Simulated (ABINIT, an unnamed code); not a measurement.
# SnSe2 (P-3m1): one start, several treatments of the self-energy

How much does the gap of SnSe2 (P-3m1) depend on the approximation to the self-energy?

Main program and level: ABINIT 10.8.3; PBE and many-body steps on it, plane waves.

**What was measured.**

- Gap 1.21 ± 0.04 eV: quasiparticle gap from STS band edges on large flat area; scanning tunneling spectroscopy, log dI/dV edge fit; 77.6 K; bulk crystal (n-type SnSe2 region of partially converted crystal) (“Lateral heterostructures formed by thermally converting n-type SnSe2 to p-type SnSe”, 2018, arxiv:1804.01202).

- Gap 1 eV: indirect gap from optical absorption (approximate); optical absorption; bulk crystal (quoted in “Lateral heterostructures formed by thermally converting n-type SnSe2 to p-type SnSe”, 2018, arxiv:1804.01202).

- Gap 1.207 eV: direct band-edge excitonic transition; piezoreflectance; 300 K; bulk crystal (CVT-grown single crystal) (“Temperature Dependent Excitonic Transition Energy and Enhanced Electron-Phonon Coupling in Layered Ternary SnS2-xSex Semiconductors with Fully Tunable Stoichiometry”, 2021, pmc:8069899).

## (1) The structure

Symmetry: P-3m1, No. 164, trigonal system. Conventional cell: a = 3.811 Å, b = 3.811 Å, c = 6.136 Å, α = 90.00°, β = 90.00°, γ = 120.00°. Nearest to Sn lie 6 Se at 2.68 Å. Se has 3 Sn at 2.68 Å nearest. Farther neighbours and most contacts between anions are not listed.

The cell and positions come from the Crystallography Open Database and are kept as given unless a step says otherwise.

## (2) Empty states on the mesh, 3×3×2 mesh, 582 bands

This step: ABINIT 10.8.3; DFT, PBE, plane waves, norm-conserving pseudopotentials.

The sums over transitions need many empty states on a uniform mesh; this step solves for them.

Contents of run.abi:

```
acell 3*1.0 Angstrom
rprim 
  3.810999999987 0.000000000003 0.000000000000
  -1.905499999996 3.300422813810 0.000000000000
  0.000000000000 0.000000000000 6.136000000000
ntypat 2
znucl 50 34
natom 3
typat 1 2 2
xred 
  0.000000000000 0.000000000000 0.000000000000
  0.333333333333 0.666666666667 0.249000000000
  0.666666666667 0.333333333333 0.751000000000
pp_dirpath "pseudos"
pseudos "Sn.upf, Se.upf"
ecut 48
ngkpt 3 3 2
nshiftk 1
shiftk 0 0 0
kptopt 1
chksymbreak 0
iscf -2
irdden 1
istwfk *1
nband 582
nbdbuf 52
tolwfr 1e-09
nstep 60
prtvol 0
indata_prefix "in"
outdata_prefix "out"
tmpdata_prefix "tmp"
```

The run is started by

```bash
OMP_NUM_THREADS=1 mpirun -n 6 abinit run.abi > log
```

Numbers of over 12 decimals in the logs are rounded to 6 here.

The log of the run:

```text
.Version 10.8.3 of ABINIT. v10.8.2 released Aug 2026.

 Symmetries : space group P-3 m 1 (#164); Bravais hP (primitive hexag.)
[... echo of the input left out ...]
== DATASET  1 ==================================================================
-   mpi_nproc: 6, omp_nthreads: 1 (-1 if OMP is not activated)

--- !DatasetInfo
iteration_state: {dtset: 1, }
dimensions: {natom: 3, nkpt: 6, mband: 582, nsppol: 1, nspinor: 1, nspden: 1, mpw: 8305, }
cutoff_energies: {ecut:  48.0, pawecutdg:  -1.0, }
[...]
7.39836    7.39837    7.42082    7.42083    7.44429    7.44429    7.47015    7.49919
   7.51970    7.52100    7.52111    7.53902    7.53989    7.55459    7.55527    7.55979
   7.56268    7.56476    7.58445    7.61740    7.61889    7.63468
 prteigrs : prtvol=0 or 1, do not print more k-points.

== END DATASET(S) ==============================================================
================================================================================

 -outvars: echo values of variables after computation  --------
            nband         582
             nkpt           6
          spgroup         164
 [... the other variables as echoed above ...]

 Calculation completed.
```

Elapsed: 7.7 min, on 6 MPI ranks of Arm Neoverse V1, shared host; peak memory 1.1 GiB.

Numbers from this step:

```
gap                                                           : 1.100 eV
k of the valence top                                          : 0, 0, 0
k of the conduction bottom                                    : 0, 0, 0
least direct gap                                              : 1.100 eV
k points computed                                             : 6
lowest point of the top converged band, above the valence top : 186.9134 eV
```

On this mesh the gap is 1.100 eV.

The density comes from a self-consistent run that is not shown.

## (3) Screening, 3×3×2 mesh, 237 bands, screening to 176.9 eV

The RPA dielectric matrix is built and inverted for each q.

This step: RPA screening on PBE, plane waves, norm-conserving pseudopotentials.

Changes to run.abi since step 2:

```diff
@@ -21,10 +21,11 @@
 chksymbreak 0
-iscf -2
-irdden 1
 istwfk *1
-nband 582
-nbdbuf 52
-tolwfr 1e-09
-nstep 60
-prtvol 0
+occopt 1
+irdwfk 1
+optdriver 3
+nband 237
+ecuteps 6.5
+inclvkb 2
+awtr 1
+symchi 1
 indata_prefix "in"
```

The run is started by

```bash
OMP_NUM_THREADS=1 mpirun -n 8 abinit run.abi > log
```

The log of the run:

```text
.Version 10.8.3 of ABINIT. v10.8.2 released Aug 2026.

 Symmetries : space group P-3 m 1 (#164); Bravais hP (primitive hexag.)
[... echo of the input left out ...]
== DATASET  1 ==================================================================
-   mpi_nproc: 8, omp_nthreads: 1 (-1 if OMP is not activated)

--- !DatasetInfo
iteration_state: {dtset: 1, }
dimensions: {natom: 3, nkpt: 6, mband: 237, nsppol: 1, nspinor: 1, nspden: 1, mpw: 8305, }
cutoff_energies: {ecut:  48.0, pawecutdg:  -1.0, }
electrons: {nelect:   7.00000000E+01, charge:   0.00000000E+00, occopt:   1.00000000E+00, tsmear:   1.00000000E-02, }

 SCREENING: Calculation of the susceptibility and dielectric matrices

 Based on a program developped by R.W. Godby, V. Olevano, G. Onida, and L. Reining.
 Incorporated in ABINIT by V. Olevano, G.-M. Rignanese, and M. Torrent.
.Using double precision arithmetic ; gwpc =  8

[... cell and pseudopotentials left out ...]
--------------------------------------------------------------------------------

 ==== K-mesh for the wavefunctions ====
 Number of points in the irreducible wedge :     6
[... list of points left out ...]
 Together with 12 symmetry operations and time-reversal symmetry
 yields    18 points in the full Brillouin Zone.

 ==== Q-mesh for the screening function ====
 Number of points in the irreducible wedge :     6
[... list of points left out ...]
 Together with 12 symmetry operations and time-reversal symmetry
 yields    18 points in the full Brillouin Zone.

 setmesh: FFT mesh size selected  =    27x   27x   50
          total number of points  =        36450

 vcoul_init : cutoff-mode = AUXILIARY_FUNCTION
 q-points for optical limit:   1
     1)      0.000010    0.000020    0.000030

- screening: taking advantage of time-reversal symmetry
- Maximum band index for partially occupied states nbvw = 35
- Remaining bands to be divided among processors   nbcw = 202
- Number of bands treated by each node ~25

 Number of electrons calculated from density =   70.0000; Expected =   70.0000
 average of density, n =  0.134403
 r_s =    1.2111
 omega_plasma =   35.3638 [eV]

 calculating chi0 at frequencies [eV] :
  1    0.000000E+00    0.000000E+00
  2    0.000000E+00    3.536384E+01

--------------------------------------------------------------------------------
  q-point number  1        q = ( 0.000000, 0.000000, 0.000000) [r.l.u.]
--------------------------------------------------------------------------------
[... chi0 elements left out ...]
 For q-point:  0.000010 0.000020 0.000030
  dielectric constant =  19.5683
  dielectric constant without local fields =  22.2856

  Average fulfillment of the sum rule on Im[epsilon] for q-point    1 :     51.59  [%]
[... wings left out ...]
  q-point number  2        q = ( 0.333333, 0.000000, 0.000000) [r.l.u.]
--------------------------------------------------------------------------------
[... chi0 elements left out ...]
  Average fulfillment of the sum rule on Im[epsilon] for q-point    2 :     54.41  [%]

 [... 4 further q-points ...]
```

Run time: 80 s. Hardware: 8 MPI ranks; peak memory 2.8 GiB; 11 min of CPU time.

Numbers from this step:

| Item | Value |
| --- | --- |
| ε∞ with local fields, on this mesh, along the program's q direction | 19.57 |
| the same without local fields | 22.29 |
| plasma frequency | 35.36 eV |
| plane waves in the screening matrix | 391 |

Local fields lower ε∞ by 12 %. On a Γ-centred mesh this coarse the value itself is usually too large, while a short band sum pulls it down.

## (4) G0W0, Godby-Needs plasmon pole

The self-energy is evaluated for the states that the input lists, and the levels follow from it, in one-shot runs by the linearised quasiparticle equation.

This step: G0W0 on PBE, plane waves, norm-conserving pseudopotentials.

Changes to run.abi since step 3:

```diff
@@ -24,8 +24,15 @@
 irdwfk 1
-optdriver 3
+optdriver 4
 nband 237
+gwcalctyp 0
+ecutsigx 48
+symsigma 1
+nkptgw 1
+kptgw 
+  0.0000000000 0.0000000000 0.0000000000
+bdgw 
+  33 37
 ecuteps 6.5
-inclvkb 2
-awtr 1
-symchi 1
+irdscr 1
+ppmodel 1
 indata_prefix "in"
```

The log of the run:

```text
.Version 10.8.3 of ABINIT. v10.8.2 released Aug 2026.

 Symmetries : space group P-3 m 1 (#164); Bravais hP (primitive hexag.)
[... echo of the input left out ...]
== DATASET  1 ==================================================================
-   mpi_nproc: 8, omp_nthreads: 1 (-1 if OMP is not activated)

--- !DatasetInfo
iteration_state: {dtset: 1, }
dimensions: {natom: 3, nkpt: 6, mband: 237, nsppol: 1, nspinor: 1, nspden: 1, mpw: 8305, }
cutoff_energies: {ecut:  48.0, pawecutdg:  -1.0, }
electrons: {nelect:   7.00000000E+01, charge:   0.00000000E+00, occopt:   1.00000000E+00, tsmear:   1.00000000E-02, }

 SIGMA: Calculation of the GW corrections

 Based on a program developped by R.W. Godby, V. Olevano, G. Onida, and L. Reining.
 Incorporated in ABINIT by V. Olevano, G.-M. Rignanese, and M. Torrent.
.Using double precision arithmetic ; gwpc =  8

[... cell and pseudopotentials left out ...]
--------------------------------------------------------------------------------

 ==== K-mesh for the wavefunctions ====
 Number of points in the irreducible wedge :     6
[... list of points left out ...]
 Together with 12 symmetry operations and time-reversal symmetry
 yields    18 points in the full Brillouin Zone.

 ==== Q-mesh for screening function ====
 Number of points in the irreducible wedge :     6
[... list of points left out ...]
 Together with 12 symmetry operations and time-reversal symmetry
 yields    18 points in the full Brillouin Zone.

 vcoul_init : cutoff-mode = AUXILIARY_FUNCTION
 q-points for optical limit:   1
     1)      0.000010    0.000020    0.000030
 setmesh: FFT mesh size selected  =    40x   40x   75
          total number of points  =       120000

 Number of electrons calculated from density =   70.0000; Expected =   70.0000
 average of density, n =  0.134403
 r_s =    1.2111
 omega_plasma =   35.3638 [eV]

 === KS Band Gaps ===
  >>>> For spin  1
   Minimum direct gap =   1.0998 [eV], located at k-point      :   0.0000  0.0000  0.0000
   Fundamental gap    =   1.0998 [eV], Top of valence bands at :   0.0000  0.0000  0.0000
                                       Bottom of conduction at :   0.0000  0.0000  0.0000
 SIGMA fundamental parameters:
 PLASMON POLE MODEL  1
 number of plane-waves for SigmaX                 8305
 number of plane-waves for SigmaC and W            391
 number of plane-waves for wavefunctions          8305
 number of bands                                   237
 number of independent spin polarizations            1
 number of spinorial components                      1
 number of k-points in IBZ                           6
 number of q-points in IBZ                           6
 number of symmetry operations                      12
 number of k-points in BZ                           18
 number of q-points in BZ                           18
 number of frequencies for dSigma/dE                 9
 frequency step for dSigma/dE [eV]                0.25
 number of omega for Sigma on real axis              0
 max omega for Sigma on real axis  [eV]           0.00
 zcut for avoiding poles [eV]                     0.10

 EPSILON^-1 parameters (SCR file):
 dimension of the eps^-1 matrix on file            391
 dimension of the eps^-1 matrix used               391
 number of plane-waves for wavefunctions          8305
 number of bands                                   237
 number of q-points in IBZ                           6
 number of frequencies                               2
 number of real frequencies                          1
 number of imag frequencies                          1

 matrix elements of self-energy operator (all in [eV])

 Perturbative Calculation

--- !SelfEnergy_ee
iteration_state: {dtset: 1, }
kpoint     : [   0.000,    0.000,    0.000, ]
spin       : 1
KS_gap     :    1.100
QP_gap     :    1.701
Delta_QP_KS:    0.601
data: !SigmaeeData |
     Band     E0 <VxcDFT>   SigX SigC(E0)      Z dSigC/dE  Sig(E)    E-E0       E
       33   5.249 -14.622 -16.811   1.734   0.789  -0.268 -14.981  -0.359   4.890
       34   5.249 -14.622 -16.811   1.734   0.789  -0.268 -14.981  -0.359   4.890
       35   5.637 -14.683 -16.739   1.591   0.792  -0.263 -15.051  -0.368   5.269
       36   6.737 -13.871 -10.050  -3.534   0.809  -0.237 -13.639   0.233   6.969
       37   8.603 -11.502  -7.047  -4.289   0.814  -0.229 -11.368   0.135   8.738

== END DATASET(S) ==============================================================
================================================================================

 -outvars: echo values of variables after computation  --------
           etotal      0.0000000000E+00
            nband         237
             nkpt           6
          spgroup         164
 [... the other variables as echoed above ...]

 Calculation completed.
```

Run time: 11 s. Hardware: 8 MPI ranks; peak memory 2 GiB; 86 s of CPU time.

Numbers from this step:

```
G0W0 gap on the points computed              : 1.700 eV
starting gap on the mesh                     : 1.100 eV
k of the valence top                         : 0, 0, 0
k of the conduction bottom                   : 0, 0, 0
Z at the valence top                         : 0.792
Z at the conduction bottom                   : 0.809
least direct G0W0 gap on the computed points : 1.700 eV
```

The gap on the mesh goes from 1.10 eV to 1.70 eV, a correction of +0.60 eV.

## (5) G0W0, von der Linden-Horsch plasmon pole

Changes to run.abi since step 4:

```diff
@@ -36,3 +36,3 @@
 irdscr 1
-ppmodel 1
+ppmodel 3
 indata_prefix "in"
```

The log of the run:

```text
.Version 10.8.3 of ABINIT. v10.8.2 released Aug 2026.

 Symmetries : space group P-3 m 1 (#164); Bravais hP (primitive hexag.)
[... echo of the input left out ...]
== DATASET  1 ==================================================================
-   mpi_nproc: 8, omp_nthreads: 1 (-1 if OMP is not activated)

--- !DatasetInfo
iteration_state: {dtset: 1, }
dimensions: {natom: 3, nkpt: 6, mband: 237, nsppol: 1, nspinor: 1, nspden: 1, mpw: 8305, }
cutoff_energies: {ecut:  48.0, pawecutdg:  -1.0, }
electrons: {nelect:   7.00000000E+01, charge:   0.00000000E+00, occopt:   1.00000000E+00, tsmear:   1.00000000E-02, }

 SIGMA: Calculation of the GW corrections

 Based on a program developped by R.W. Godby, V. Olevano, G. Onida, and L. Reining.
 Incorporated in ABINIT by V. Olevano, G.-M. Rignanese, and M. Torrent.
.Using double precision arithmetic ; gwpc =  8

[... cell and pseudopotentials left out ...]
--------------------------------------------------------------------------------

 ==== K-mesh for the wavefunctions ====
 Number of points in the irreducible wedge :     6
[... list of points left out ...]
 Together with 12 symmetry operations and time-reversal symmetry
 yields    18 points in the full Brillouin Zone.

 ==== Q-mesh for screening function ====
 Number of points in the irreducible wedge :     6
[... list of points left out ...]
 Together with 12 symmetry operations and time-reversal symmetry
 yields    18 points in the full Brillouin Zone.

 vcoul_init : cutoff-mode = AUXILIARY_FUNCTION
 q-points for optical limit:   1
     1)      0.000010    0.000020    0.000030
 setmesh: FFT mesh size selected  =    40x   40x   75
          total number of points  =       120000

 Number of electrons calculated from density =   70.0000; Expected =   70.0000
[...]
number of q-points in IBZ                           6
 number of symmetry operations                      12
 number of k-points in BZ                           18
 number of q-points in BZ                           18
 number of frequencies for dSigma/dE                 9
 frequency step for dSigma/dE [eV]                0.25
 number of omega for Sigma on real axis              0
 max omega for Sigma on real axis  [eV]           0.00
 zcut for avoiding poles [eV]                     0.10

 EPSILON^-1 parameters (SCR file):
 dimension of the eps^-1 matrix on file            391
 dimension of the eps^-1 matrix used               391
 number of plane-waves for wavefunctions          8305
 number of bands                                   237
 number of q-points in IBZ                           6
 number of frequencies                               2
 number of real frequencies                          1
 number of imag frequencies                          1

 matrix elements of self-energy operator (all in [eV])

 Perturbative Calculation

--- !SelfEnergy_ee
iteration_state: {dtset: 1, }
kpoint     : [   0.000,    0.000,    0.000, ]
spin       : 1
KS_gap     :    1.100
QP_gap     :    1.791
Delta_QP_KS:    0.691
data: !SigmaeeData |
     Band     E0 <VxcDFT>   SigX SigC(E0)      Z dSigC/dE  Sig(E)    E-E0       E
       33   5.249 -14.622 -16.811   1.022   0.867  -0.153 -15.635  -1.013   4.237
       34   5.249 -14.622 -16.811   1.022   0.867  -0.153 -15.635  -1.013   4.237
       35   5.637 -14.683 -16.739   0.883   0.868  -0.152 -15.700  -1.017   4.620
       36   6.737 -13.871 -10.050  -4.192   0.881  -0.135 -14.198  -0.326   6.410
       37   8.603 -11.502  -7.047  -4.945   0.889  -0.125 -11.938  -0.436   8.167

== END DATASET(S) ==============================================================
================================================================================

 -outvars: echo values of variables after computation  --------
           etotal      0.0000000000E+00
            nband         237
             nkpt           6
          spgroup         164
 [... the other variables as echoed above ...]

 Calculation completed.
```

It took 8.3 s on 8 MPI ranks; peak memory 1.7 GiB.

Numbers from this step:

| Property | Result |
| --- | --- |
| G0W0 gap on the points computed | 1.79 eV |
| starting gap on the mesh | 1.100 eV |
| k of the valence top | 0, 0, 0 |
| k of the conduction bottom | 0, 0, 0 |
| Z at the valence top | 0.868 |
| Z at the conduction bottom | 0.881 |
| least direct G0W0 gap on the computed points | 1.79 eV |

Against G0W0 in ABINIT (3×3×2 mesh, 237 bands, screening to 176.9 eV, Godby-Needs plasmon pole), the gap moves by +0.090 eV.

[end of part 1 of 2]

[Paths, hosts, dates, memory and timing lines, banners, echoed tables and standing remarks are left out of the program output.]

[Logs are printed without paths, hosts, clocks, repeated set-up lines and the standing remarks that a program may print on its own settings, such as how far it seeks lower states.]

[Runs of the session that timed out or met a known fault of the program may be left out.]

[Hosts, paths, dates, database ids (printed as entryN), source tags and the programs' standing remarks are cut or masked in the printed files.]

[G0W0 gaps are taken among the corrected bands and points alone; a level outside them can change the order at an edge.]

[Where the unnamed code stands beside ABINIT at settings called matched, ABINIT's density can come from a denser mesh and the files from another edition; pairs whose starting gaps differed by over 0.03 eV were left out, so agreement reads better than it is.]
